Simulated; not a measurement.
# The antisite Sc_Mg in MgSc2S4 (Fd-3m) at charge +1

How does the lattice of MgSc2S4 (Fd-3m) respond to Sc_Mg at charge +1, and which states lie at the filling edge? The model is a cell of 56 host atoms with 1 Mg taken out and 1 Sc put in.

Program: an electronic-structure code. Level of theory: plane-wave PAW DFT, PBEsol and LDA; relaxation and single points of a defect supercell at fixed charge in a uniform background. Results are calculated unless marked as measured.

This is a report of a sequence of runs, with most program output left out.

## 1. Set-up

The cell holds 56 atoms: 7 Mg, 17 Sc and 32 S. Its edges and angles: a = 10.581 Å, b = 10.581 Å, c = 10.581 Å, α = 90.0°, β = 90.0°, γ = 90.0°. It derives from MgSc2S4 (space group Fd-3m). Nearest the centre at fractional (0.250, 0.750, 0.750): Sc6 at 0.00 Å, S26 at 2.44 Å, S42 at 2.44 Å, S38 at 2.44 Å, S54 at 2.44 Å, Sc24 at 4.39 Å, Sc13 at 4.39 Å, Sc12 at 4.39 Å. The cell carries charge +1.

Screening for the image-charge correction: ε∞ = 6.61, ε0 = 15.67, from a response run on this crystal (DFPT, PBEsol) at that run's own cell.

The cell's shortest repeat is 10.6 Å.

## 2. Relaxation, PBEsol

Each atom starts 0.05 Å or so off its site in a random direction: a symmetric start keeps its symmetry, and would miss off-centre moves and Jahn–Teller distortions. Forces are taken at one point at (¼, ¼, ¼). The cell holds 1 electron fewer than the neutral one, with a uniform background that keeps it neutral on the whole.

Input file qp1.relax/input.yaml:

```yaml
crystal:
  lattice:
    - [10.58071308, 0.0, 0.0]
    - [0.0, 10.58071308, 0.0]
    - [0.0, 0.0, 10.58071308]
  atoms:
    - { symbol: Mg, position: [0.0, 0.0, 0.0] }
    - { symbol: Mg, position: [0.0, 0.5, 0.5] }
    - { symbol: Mg, position: [0.5, 0.0, 0.5] }
    - { symbol: Mg, position: [0.5, 0.5, 0.0] }
    - { symbol: Mg, position: [0.25, 0.25, 0.25] }
    - { symbol: Sc, position: [0.25, 0.75, 0.75] }
    - { symbol: Mg, position: [0.75, 0.25, 0.75] }
    - { symbol: Mg, position: [0.75, 0.75, 0.25] }
    - { symbol: Sc, position: [0.125, 0.125, 0.625] }
    - { symbol: Sc, position: [0.125, 0.625, 0.125] }
    - { symbol: Sc, position: [0.625, 0.125, 0.125] }
    - { symbol: Sc, position: [0.625, 0.625, 0.625] }
    - { symbol: Sc, position: [0.375, 0.375, 0.625] }
    - { symbol: Sc, position: [0.375, 0.875, 0.125] }
    - { symbol: Sc, position: [0.875, 0.375, 0.125] }
    - { symbol: Sc, position: [0.875, 0.875, 0.625] }
    - { symbol: Sc, position: [0.375, 0.125, 0.875] }
    - { symbol: Sc, position: [0.375, 0.625, 0.375] }
    - { symbol: Sc, position: [0.875, 0.125, 0.375] }
    - { symbol: Sc, position: [0.875, 0.625, 0.875] }
    - { symbol: Sc, position: [0.125, 0.375, 0.875] }
    - { symbol: Sc, position: [0.125, 0.875, 0.375] }
    - { symbol: Sc, position: [0.625, 0.375, 0.375] }
    - { symbol: Sc, position: [0.625, 0.875, 0.875] }
    - { symbol: S, position: [0.38308278, 0.11691722, 0.11691722] }
    - { symbol: S, position: [0.38308278, 0.61691722, 0.61691722] }
    - { symbol: S, position: [0.88308278, 0.11691722, 0.61691722] }
    - { symbol: S, position: [0.88308278, 0.61691722, 0.11691722] }
    - { symbol: S, position: [0.36691722, 0.36691722, 0.86691722] }
    - { symbol: S, position: [0.36691722, 0.86691722, 0.36691722] }
    - { symbol: S, position: [0.86691722, 0.36691722, 0.36691722] }
    - { symbol: S, position: [0.86691722, 0.86691722, 0.86691722] }
    - { symbol: S, position: [0.36691722, 0.13308278, 0.63308278] }
    - { symbol: S, position: [0.36691722, 0.63308278, 0.13308278] }
    - { symbol: S, position: [0.86691722, 0.13308278, 0.13308278] }
    - { symbol: S, position: [0.86691722, 0.63308278, 0.63308278] }
    - { symbol: S, position: [0.11691722, 0.11691722, 0.38308278] }
    - { symbol: S, position: [0.11691722, 0.61691722, 0.88308278] }
    - { symbol: S, position: [0.61691722, 0.11691722, 0.88308278] }
    - { symbol: S, position: [0.61691722, 0.61691722, 0.38308278] }
    - { symbol: S, position: [0.38308278, 0.38308278, 0.38308278] }
    - { symbol: S, position: [0.38308278, 0.88308278, 0.88308278] }
    - { symbol: S, position: [0.88308278, 0.38308278, 0.88308278] }
    - { symbol: S, position: [0.88308278, 0.88308278, 0.38308278] }
    - { symbol: S, position: [0.13308278, 0.36691722, 0.63308278] }
    - { symbol: S, position: [0.13308278, 0.86691722, 0.13308278] }
    - { symbol: S, position: [0.63308278, 0.36691722, 0.13308278] }
    - { symbol: S, position: [0.63308278, 0.86691722, 0.63308278] }
    - { symbol: S, position: [0.13308278, 0.13308278, 0.86691722] }
    - { symbol: S, position: [0.13308278, 0.63308278, 0.36691722] }
    - { symbol: S, position: [0.63308278, 0.13308278, 0.36691722] }
    - { symbol: S, position: [0.63308278, 0.63308278, 0.86691722] }
    - { symbol: S, position: [0.11691722, 0.38308278, 0.11691722] }
    - { symbol: S, position: [0.11691722, 0.88308278, 0.61691722] }
    - { symbol: S, position: [0.61691722, 0.38308278, 0.61691722] }
    - { symbol: S, position: [0.61691722, 0.88308278, 0.11691722] }
  host:
    repeats: [1, 1, 1]
    atoms:
      - { symbol: Mg, position: [0.0, 0.0, 0.0] }
      - { symbol: Mg, position: [0.0, 0.5, 0.5] }
      # ... 54 more atoms of the perfect host
total_charge: 1
basis:
  ecutwfc: 420
  xc_grid: 2
hamiltonian:
  xc: pbesol
kpoints:
  mp_grid: { grid: [1, 1, 1], shift: [0.25, 0.25, 0.25] }
scf:
  occupations: { method: fixed }
  max_iter: 60
output:
  forces: true
  charged_corrections:
    epsilon: 6.61
    static_epsilon: 15.67
    defect_position: [0.25, 0.75, 0.75]
relax:
  f_tol: 0.02
  max_steps: 80
  random_displacement: { amplitude: 0.05, seed: 1593 }
checkpoint:
  write: "../qp1.relax.run"
  compress: false
  write_wavefunctions: true
  write_every: 100000
```

Launch:

```
$ dft run input.yaml --threads 4 --pin off --max-ram 7536MiB --backend cpu --events-out ev --progress --plain --runs-dir out
```

The job ended after 58 s (4 threads of Arm Neoverse V2, shared host; peak memory 2.1 GiB; 3.7 min of CPU time).

The steps of the relaxation:

| step | energy less that of the first step (eV) | largest force component (eV/Å) |
| --- | --- | --- |
| 1 | 0.0000 | 1.0875 |
| 2 | -0.6151 | 0.3393 |
| 3 | -0.7421 | 0.0505 |
| 4 | -0.7409 | 0.1161 |
| 5 | -0.7436 | 0.0062 |

Relaxation step 4 was tried and not accepted.

The atoms that moved most (Å, from the sites as typed, ahead of the random displacement, the mean shift of all atoms taken out):

| atom | dx | dy | dz | length |
| --- | --- | --- | --- | --- |
| Sc10 | -0.005 | -0.005 | 0.041 | 0.042 |
| Sc9 | -0.005 | 0.041 | -0.005 | 0.042 |
| Sc12 | 0.041 | -0.005 | -0.005 | 0.042 |
| Sc13 | 0.009 | -0.038 | -0.007 | 0.039 |
| Sc16 | -0.038 | 0.008 | -0.006 | 0.039 |
| Sc21 | -0.005 | -0.037 | 0.007 | 0.039 |
| Sc22 | -0.007 | 0.008 | -0.037 | 0.038 |
| Sc20 | -0.037 | -0.006 | 0.007 | 0.038 |

The largest force component ends at 0.0062 eV/Å, within the tolerance of 0.02 eV/Å. The energy fell by 0.74 eV, counted from the randomly displaced start.

Neighbours of Sc6 at the end:

| atom | distance (Å) |
| --- | --- |
| S38 | 2.427 |
| S26 | 2.427 |
| S54 | 2.427 |
| S42 | 2.434 |
| S36 | 4.385 |
| S45 | 4.385 |
| S50 | 4.385 |
| S30 | 4.399 |
| S29 | 4.399 |
| S32 | 4.399 |
| S48 | 4.411 |
| S49 | 4.411 |
| S33 | 4.411 |
| S34 | 4.411 |
| S46 | 4.411 |
| S52 | 4.411 |

## 3. Single point on the relaxed structure

The relaxed structure is kept and the sampling changed to a 2×2×2 shifted mesh. This run also reports how far each state near the gap is spread.

The sampling is now a 2×2×2 shifted mesh.

Input file qp1.point/input.yaml:

```yaml
crystal:
  checkpoint: "../qp1.relax.run"
  host: checkpoint
total_charge: 1
basis:
  ecutwfc: 420
  xc_grid: 2
hamiltonian:
  xc: pbesol
kpoints:
  mp_grid: { grid: [2, 2, 2], shift: [0.5, 0.5, 0.5] }
scf:
  occupations: { method: fermi_dirac, width: 0.01 }
  max_iter: 60
output:
  forces: true
  eigenvalues: true
  charged_corrections:
    epsilon: 6.61
    static_epsilon: 15.67
    defect_position: [0.25, 0.75, 0.75]
  eigenstates: { localisation: true }
  populations: true
  band_densities: [{ bands: [v1, v1] }, { bands: [c1, c1] }]
  write_density: true
  write_potential: true
  volumetric_format: npy
checkpoint:
  read: "../qp1.relax.run"
  write: "../qp1.point.run"
  compress: false
  write_wavefunctions: false
  write_every: 100000
```

Elapsed: 87 s, on 4 threads; peak memory 5.4 GiB.

Under PBEsol at a 2×2×2 shifted mesh the largest force component on this structure is 0.04 eV/Å.

From eigenstates.tsv, first k-point; energies on the run's zero. The participation number counts the atoms that a state is spread over, of 56; bands count from 0.

| spin | band | energy (eV) | occupation | participation | largest share on | share |
| --- | --- | --- | --- | --- | --- | --- |
| both | 218 | 5.323 | 2.00 | 19.9 | S47 | 0.10 |
| both | 219 | 5.558 | 2.00 | 31.6 | S30 | 0.06 |
| both | 220 | 5.558 | 2.00 | 31.6 | S32 | 0.06 |
| both | 221 | 5.603 | 2.00 | 30.3 | S29 | 0.06 |
| both | 222 | 5.850 | 2.00 | 34.9 | S31 | 0.06 |
| both | 223 | 5.850 | 2.00 | 34.9 | S31 | 0.06 |
| both | 224 | 7.886 | 0.00 | 37.3 | Sc14 | 0.05 |
| both | 225 | 7.931 | 0.00 | 28.2 | Sc6 | 0.08 |
| both | 226 | 7.932 | 0.00 | 28.2 | Sc6 | 0.08 |
| both | 227 | 8.132 | 0.00 | 30.6 | Sc23 | 0.06 |
| both | 228 | 8.132 | 0.00 | 30.6 | Sc15 | 0.06 |

Under PBEsol at the first k-point of a 2×2×2 shifted mesh, the highest filled state is spread over 35 of 56 atoms, and the lowest empty one, 2.04 eV above it, is spread over 37 of 56 atoms.

Löwdin populations of the atoms near the centre, and their excess over far atoms of the same element, which can also hold differences between inequivalent host sites (the log counts sites from 0):

| atom | distance from the centre (Å) | electrons | excess |
| --- | --- | --- | --- |
| Sc6 | 0.01 | 10.052 | -0.112 |
| S38 | 2.42 | 6.520 | -0.170 |
| S42 | 2.42 | 6.522 | -0.169 |
| S54 | 2.43 | 6.520 | -0.170 |
| S26 | 2.44 | 6.520 | -0.170 |
| S36 | 4.39 | 6.684 | -0.006 |
| S32 | 4.39 | 6.684 | -0.007 |
| S45 | 4.39 | 6.685 | -0.006 |

Smooth density of the highest filled band in the ac plane at fractional y = 0.750, through the centre, with atoms of Sc and Mg within 0.45 Å of it.

Ten even steps from '_' (0.01 × 1e-3 Å⁻³) to '@' (9.85 × 1e-3 Å⁻³), each cell a mean:
```
____________________________________________________________
____________________________________......________......____
__________________________________..::::..______..::--::..__
__________....____....____________..::::..________..::::..__
__________..------::..______________....____________....____
__________..++@@%%--________________________________________
__________..==####--..______________________________________
__________..::..::....____________......__________........__
__________________________________..::::..______..::--::..__
__________________________________..::::..______..::::::..__
______________________________________..____________..______
____________________________________________________________
____________________________________________________________
______......________......__________....____________....____
____..::--::______..::--::..______........________......____
____..::::..________..::::..________....__________......____
______..______________....__________________________________
____________________________________________________________
____________________________________________________________
____......__________......__________________________..______
____..::::..______..::::::..______........________......____
____..::::..______..::::::________......__________......____
______....__________....____________________________________
____________________________________________________________
```
Columns run along a (10.6 Å), rows up along c (10.6 Å). Atoms in or near the plane, at fractional coordinates: Sc at (0.25, 0.75), Mg at (0.75, 0.25).

Smooth density of the lowest empty band in the ac plane at fractional y = 0.750, through the centre, with atoms of Sc and Mg within 0.45 Å of it.

Ten steps, logarithmic in the rise over the least value, from '0' (0.00 × 1e-2 Å⁻³) to '9' (3.10 × 1e-2 Å⁻³), each cell a mean:
```
111111000111111122332222233321
110000000000001233432111233432
210012211221001234321222112443
210134423442001233223444431233
200245777643101222035555542122
100124899622000121035566542012
100135899742101221035566542022
200135656643101232124555541133
210023323332001234212333321333
210001111110001234431111123443
111000000000011123333211233332
111222111122211112222211222211
122333222233321111111000011111
233432211234432110000000000001
234321111112443200012333221001
233123444431233200134444442101
221135555542122100244444443100
121145666553112100244454443100
121145666553112100244444443100
232134555542122100234444443101
233212333321333200123444332001
234431100123433100001122110001
123433212234332110000000000001
112232222223221111111111111111
```
Columns run along a (10.6 Å), rows up along c (10.6 Å). Atoms in or near the plane, at fractional coordinates: Sc at (0.25, 0.75), Mg at (0.75, 0.25).

Electrostatic potential energy in the ac plane at fractional y = 0.750, through the centre, with atoms of Sc and Mg within 0.45 Å of it. With pseudopotentials it is smooth inside the atoms' cores, unlike the true potential.

Ten even steps from '0' (-17 eV) to '9' (11 eV), each cell a mean:
```
999999999999999999999999999999
999999999999999998888999888899
999998888899999998778899877889
999987544688999998778899877889
999874000258999999888999988899
999861000037999999999999999999
999862000047999999999999999999
999985211368999998888899888899
999988766789999998778899877789
999999999999999998878899887889
999999999999999999889999988999
999999999999999999999999999999
999999999999999999999999999999
998888999988899999999999999999
998778899877789999999989999999
998778899877889999998766789999
999888999988899999986201478999
999999999999999999974000068999
999989999998999999975000168999
998888999888899999987523679999
998778899877789999998878899999
998878899887889999999999999999
999889999988899999999999999999
999999999999999999999999999999
```
Columns run along a (10.6 Å; values clipped at the 3rd and 97th percentile), rows up along c (10.6 Å). Atoms in or near the plane, at fractional coordinates: Sc at (0.25, 0.75), Mg at (0.75, 0.25).

## 4. Single point, LDA

LDA on the same structure is run to see how far the result rests on the functional, though not on the errors that semilocal functionals share; the sampling changes too, to one point at (¼, ¼, ¼), so differences hold both changes. This run also reports how far each state near the gap is spread.

The sampling is now one point at (¼, ¼, ¼).

qp1.lda/input.yaml, as its differences from qp1.point/input.yaml of step 3:

```diff
@@ -8,5 +8,5 @@
 hamiltonian:
-  xc: pbesol
+  xc: lda
 kpoints:
-  mp_grid: { grid: [2, 2, 2], shift: [0.5, 0.5, 0.5] }
+  mp_grid: { grid: [1, 1, 1], shift: [0.25, 0.25, 0.25] }
 scf:
@@ -28,4 +28,3 @@
 checkpoint:
-  read: "../qp1.relax.run"
-  write: "../qp1.point.run"
+  write: "../qp1.lda.run"
   compress: false
```

Wall time 23 s (4 threads); peak memory 2 GiB; 89 s of CPU time.

Under LDA at one point at (¼, ¼, ¼) the largest force component on this structure is 0.06 eV/Å.

Under LDA at one point at (¼, ¼, ¼), the highest filled state is spread over 35 of 56 atoms, and the lowest empty one, 1.94 eV above it, is spread over 37 of 56 atoms.

Smooth density of the highest filled band in the ac plane at fractional y = 0.750, through the centre, with atoms of Sc and Mg within 0.45 Å of it.

Ten even steps from '0' (0.00 × 1e-2 Å⁻³) to '9' (1.06 × 1e-2 Å⁻³), each cell a mean:
```
000000000000000000000000000000
000000000000000000100000112210
000000000011100001210000124320
000011100001000001221000013310
000002332100000001110000001100
000001697200000000000000000000
000001378310000000000000000000
000000112210000001110000011000
000000000010000000111000122210
000000000000000000011000123210
000000000000000000000000011000
000000000000000000000000000000
000000000000000000000000000000
001110000122210000000000011110
001321000134310001110000012210
001321000013210001110000001110
001110000001100000000000000000
000000000000000000000000000000
000000000000000000000000000000
000110000011000000000000000000
000111000122100000010000011100
000011000122100000000000011100
000000000000000000000000000000
000000000000000000000000000000
```
Columns run along a (10.6 Å), rows up along c (10.6 Å). Atoms in or near the plane, at fractional coordinates: Sc at (0.25, 0.75), Mg at (0.75, 0.25).

From the caveats of place-levels on the PBEsol run of this state at a 2×2×2 shifted mesh, each cut to its opening words:

- charge +1: it parts from the run at its places by a charge that spreads by about 4.3 Å along one vector (1.8 Å or more is wide), by its potential at epsilon 6.61, taken [...]

## 5. Summary of results

* charge: +1
* total moment: none, the run has no spin polarisation
* energy gained in the first finished relaxation of this state as set up: 0.74 eV, from the randomly displaced start
* largest displacement from the ideal sites (PBEsol): 0.04 Å
* neighbours of Sc6 (PBEsol): S 2.43, S 2.43, S 2.43, S 2.43, S 4.39, S 4.39, S 4.39, S 4.40, S 4.40, S 4.40, S 4.41, S 4.41, S 4.41, S 4.41 Å
* move of Sc6 off its site: 0.01 Å
* highest filled state at the first k-point (PBEsol, 2×2×2 shifted mesh): spread over 35 of 56 atoms
* lowest empty state at the first k-point (PBEsol, 2×2×2 shifted mesh): 2.04 eV above it, spread over 37 of 56 atoms
* highest filled state at the first k-point (LDA, one point at (¼, ¼, ¼)): spread over 35 of 56 atoms
* lowest empty state at the first k-point (LDA, one point at (¼, ¼, ¼)): 1.94 eV above it, spread over 37 of 56 atoms

**Reading.** At charge +1 the cell relaxes by 0.74 eV from its start (a figure that depends in part on that start) in its first finished relaxation; after the last one (PBEsol) atoms stand up to 0.04 Å from the ideal sites; at the first k-point (PBEsol, 2×2×2 shifted mesh) the highest filled state is spread over 35 of 56 atoms and the lowest empty one lies 2.04 eV above it. place-levels (PBEsol) holds charge +1 at 0 μB, and puts (+1/0) at 1.47 eV (with band filling) above the valence top, with a gap of 1.46 eV. The energy fell by 0.744 eV from the randomly displaced start; against the sites as typed, Sc10 ends farthest off, by 0.04 Å, once the mean shift is taken out. Against a neutral run at the same places, place-levels reads the difference in charge as wide (4.26 Å where it is widest against the cell, wide from 1.83 Å); the carrier so read can be that of either run. What this leaves open (PBEsol results): PBEsol makes the gap too small and tends to spread out bound carriers.

[Logs are printed without paths, hosts, clocks, repeated set-up lines and the standing remarks that a program may print on its own settings, such as how far it seeks lower states.]

[Hosts, paths, dates, database ids (printed as entryN), source tags and the programs' standing remarks are cut or masked in the printed files.]

[A defect's name tells the site on which it was built; relaxed atoms can leave that site.]

[For some hosts the program warned that the k-mesh of the response run may be too coarse for force constants and the static dielectric constant; such warnings are not shown here.]
